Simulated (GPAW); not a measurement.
# CsBr (Pm-3m): changed settings of a GW run in GPAW

What do changed inputs do to GW on CsBr (Pm-3m)?

Method: LDA and many-body steps on it, plane waves, in GPAW 26.7.0.

This is a report of a sequence of runs, with most program output left out.

The database entry behind the starting cell differs from later determinations by our own check (0.1 to 0.3 % short, probably kX units), so it need not match the best structure at ambient conditions.

## Step 1: Set-up

Symmetry: Pm-3m, No. 221, cubic system. The conventional cell has a = 4.286 Å, b = 4.286 Å, c = 4.286 Å, α = 90.00°, β = 90.00°, γ = 90.00°. Cs has 8 Br at 3.71 Å nearest. Nearest to Br lie 8 Cs at 3.71 Å. Farther neighbours and most contacts between anions are not listed.

As a file:

```cif
data_structure
_symmetry_space_group_name_H-M 'Pm-3m'
_symmetry_Int_Tables_number 221
_cell_length_a 4.2860
_cell_length_b 4.2860
_cell_length_c 4.2860
_cell_angle_alpha 90.000
_cell_angle_beta 90.000
_cell_angle_gamma 90.000
_cell_volume 78.73
loop_
_atom_site_label
_atom_site_type_symbol
_atom_site_symmetry_multiplicity
_atom_site_Wyckoff_symbol
_atom_site_fract_x
_atom_site_fract_y
_atom_site_fract_z
_atom_site_occupancy
Cs1 Cs 1 a 0.00000 0.00000 0.00000 1
Br1 Br 1 b 0.50000 0.50000 0.50000 1
```

The cell and positions come from the Crystallography Open Database and are kept as given unless a step says otherwise. Spin-orbit coupling is left out unless a step names it.

## Step 2: Base

This step: GPAW 26.7.0; G0W0 on LDA, plane waves, PAW.

Now the one-shot GW correction: screening in the RPA, then the self-energy of the levels asked for.

Contents of run.py:

```python
import json
import numpy as np
from gpaw.mpi import world
from gpaw.response.g0w0 import G0W0

gw = G0W0('full.gpw',
    filename='gw',
    kpts=[0],
    bands=(6, 10),
    ecut=80,
    nbands=127,
    integrate_gamma='WS',
    ppa=True)
gw.calculate()
res = {mode: {k: v for k, v in r.items() if k != 'sigma_eskwn'}
       for mode, r in gw.all_results.items()}

if world.rank == 0:
    with open('result.json', 'w') as f:
        json.dump(res, f, default=lambda x: x.tolist())
```

On the command line:

```console
$ mpirun -n 4 gpaw python run.py
```

Wall time 20 s (4 MPI ranks of Arm Neoverse V2, shared host); peak memory 1.1 GiB.

This step gave:

- G0W0 gap on the points computed: 6.442 eV
- least direct G0W0 gap on the computed points: 6.442 eV
- Z at the valence top: 0.8086
- Z at the conduction bottom: 0.8591
- starting gap on the mesh: 4.136 eV
- k of the valence top: 0, 0, 0
- k of the conduction bottom: 0, 0, 0

The gap on the mesh goes from 4.14 eV to 6.44 eV, a correction of +2.31 eV.

## Step 3: Fit frequency of the plasmon pole

Changes to run.py since step 2:

```diff
@@ -12,3 +12,4 @@
     integrate_gamma='WS',
-    ppa=True)
+    ppa=True,
+    E0=50.0)
 gw.calculate()
```

On the command line:

```console
$ mpirun -n 4 gpaw python run.py
```

Wall time 20 s (4 MPI ranks); peak memory 1.1 GiB.

This step gave:

```
G0W0 gap on the points computed              : 6.479 eV
least direct G0W0 gap on the computed points : 6.479 eV
Z at the valence top                         : 0.8219
Z at the conduction bottom                   : 0.8648
starting gap on the mesh                     : 4.136 eV
k of the valence top                         : 0, 0, 0
k of the conduction bottom                   : 0, 0, 0
```

Against G0W0 in GPAW (4×4×4 mesh, 127 bands, screening to 80 eV, Godby-Needs plasmon pole), the gap moves by +0.038 eV.

## Step 4: Fewer bands

Changes to run.py since step 3:

```diff
@@ -10,6 +10,5 @@
     ecut=80,
-    nbands=127,
+    nbands=12,
     integrate_gamma='WS',
-    ppa=True,
-    E0=50.0)
+    ppa=True)
 gw.calculate()
```

On the command line:

```console
$ mpirun -n 4 gpaw python run.py
```

The job ended after 5.6 s (4 MPI ranks; peak memory 0.91 GiB; 22 s of CPU time).

This step gave:

```yaml
g0w0_gap_on_the_points_computed: 7.612 eV
least_direct_g0w0_gap_on_the_computed_points: 7.612 eV
z_at_the_valence_top: 0.8345
z_at_the_conduction_bottom: 0.8863
starting_gap_on_the_mesh: 4.136 eV
k_of_the_valence_top: 0, 0, 0
k_of_the_conduction_bottom: 0, 0, 0
```

## Step 5: Treatment of q = 0

Changes to run.py since step 4:

```diff
@@ -10,4 +10,4 @@
     ecut=80,
-    nbands=12,
-    integrate_gamma='WS',
+    nbands=127,
+    integrate_gamma='reciprocal',
     ppa=True)
```

On the command line:

```console
$ mpirun -n 4 gpaw python run.py
```

Wall time 20 s (4 MPI ranks); peak memory 1.1 GiB.

Numbers from this step:

```yaml
g0w0_gap_on_the_points_computed: 6.511 eV
least_direct_g0w0_gap_on_the_computed_points: 6.511 eV
starting_gap_on_the_mesh: 4.136 eV
k_of_the_valence_top: 0, 0, 0
k_of_the_conduction_bottom: 0, 0, 0
```

Against G0W0 in GPAW (4×4×4 mesh, 127 bands, screening to 80 eV, Godby-Needs plasmon pole), the gap moves by +0.070 eV.

## Step 6: Low response cutoff

Changes to run.py since step 5:

```diff
@@ -9,5 +9,5 @@
     bands=(6, 10),
-    ecut=80,
+    ecut=30,
     nbands=127,
-    integrate_gamma='reciprocal',
+    integrate_gamma='WS',
     ppa=True)
```

On the command line:

```console
$ mpirun -n 4 gpaw python run.py
```

Elapsed: 17 s, on 4 MPI ranks; peak memory 0.98 GiB; 66 s of CPU time.

This step gave:

```yaml
g0w0_gap_on_the_points_computed: 6.149 eV
least_direct_g0w0_gap_on_the_computed_points: 6.149 eV
z_at_the_valence_top: 0.8188
z_at_the_conduction_bottom: 0.8593
starting_gap_on_the_mesh: 4.136 eV
k_of_the_valence_top: 0, 0, 0
k_of_the_conduction_bottom: 0, 0, 0
```

## Step 7: Response cutoff of 2 eV

Changes to run.py since step 6:

```diff
@@ -9,4 +9,4 @@
     bands=(6, 10),
-    ecut=30,
-    nbands=127,
+    ecut=2,
+    nbands=28,
     integrate_gamma='WS',
```

On the command line:

```console
$ mpirun -n 4 gpaw python run.py
```

Wall time 14 s (4 MPI ranks); peak memory 0.9 GiB.

The run stopped with an error after 14 s.

The program's words: ValueError: zero-size array to reduction operation maximum which has no identity

The fault put into this input: response cutoff of 2 eV.

## Step 8: Correction for sheets without truncation

Changes to run.py since step 7:

```diff
@@ -9,6 +9,7 @@
     bands=(6, 10),
-    ecut=2,
-    nbands=28,
-    integrate_gamma='WS',
-    ppa=True)
+    ecut=80,
+    nbands=127,
+    integrate_gamma='sphere',
+    ppa=True,
+    q0_correction=True)
 gw.calculate()
```

On the command line:

```console
$ mpirun -n 4 gpaw python run.py
```

Run time: 12 s. Hardware: 4 MPI ranks; peak memory 0.55 GiB.

The run stopped with an error after 12 s.

The fault put into this input: correction for sheets without truncation.

## Step 9: The runs together

Times are wall times on 4 MPI ranks of Arm Neoverse V2, shared host, good to a factor of about two.

```tsv
run	mesh	bands	screening cutoff (eV)	DFT gap (eV)	gap on the mesh (eV)	direct (eV)	time
base	4×4×4	127	80	4.136	6.442	6.442	20 s
fit frequency of the plasmon pole	4×4×4	127	80	4.136	6.479	6.479	20 s
fewer bands	4×4×4	12	80	4.136	7.612	7.612	5.6 s
treatment of q = 0	4×4×4	127	80	4.136	6.511	6.511	20 s
low response cutoff	4×4×4	127	30	4.136	6.149	6.149	17 s
```

## Step 10: Results

```
base                              : 6.442 eV
fit frequency of the plasmon pole : 6.479 eV
fewer bands                       : 7.612 eV
treatment of q = 0                : 6.511 eV
low response cutoff               : 6.149 eV
known limits                      : not at the basis limit; no spin-orbit coupling
```

Fit frequency of the plasmon pole: +0.038 eV against base (keys changed: E0). Fewer bands: +1.171 eV against base (keys changed: nbands). Treatment of q = 0: +0.070 eV against base (keys changed: integrate_gamma). Low response cutoff: −0.293 eV against base (keys changed: ecut_chi). Bands and cutoff are finite, so the gap is not at the basis limit. The miss can reach some tenths of an eV and take either sign; the mesh is an error of its own. These stock PAW sets were not made for GW; the filled d or f shell of Br lies in the frozen core, which bears on start and correction. In the G0W0 runs levels were corrected at 1 k point alone, so a gap called «on the mesh» is the least over those, and an edge elsewhere would be missed. The many-body steps are scalar-relativistic: spin-orbit coupling is not in them.

[Paths, hosts, dates, memory and timing lines, banners, echoed tables and standing remarks are left out of the program output.]

[Logs are printed without paths, hosts, clocks, repeated set-up lines and the standing remarks that a program may print on its own settings, such as how far it seeks lower states.]

[Runs of the session that timed out or met a known fault of the program may be left out.]

[Hosts, paths, dates, database ids (printed as entryN), source tags and the programs' standing remarks are cut or masked in the printed files.]
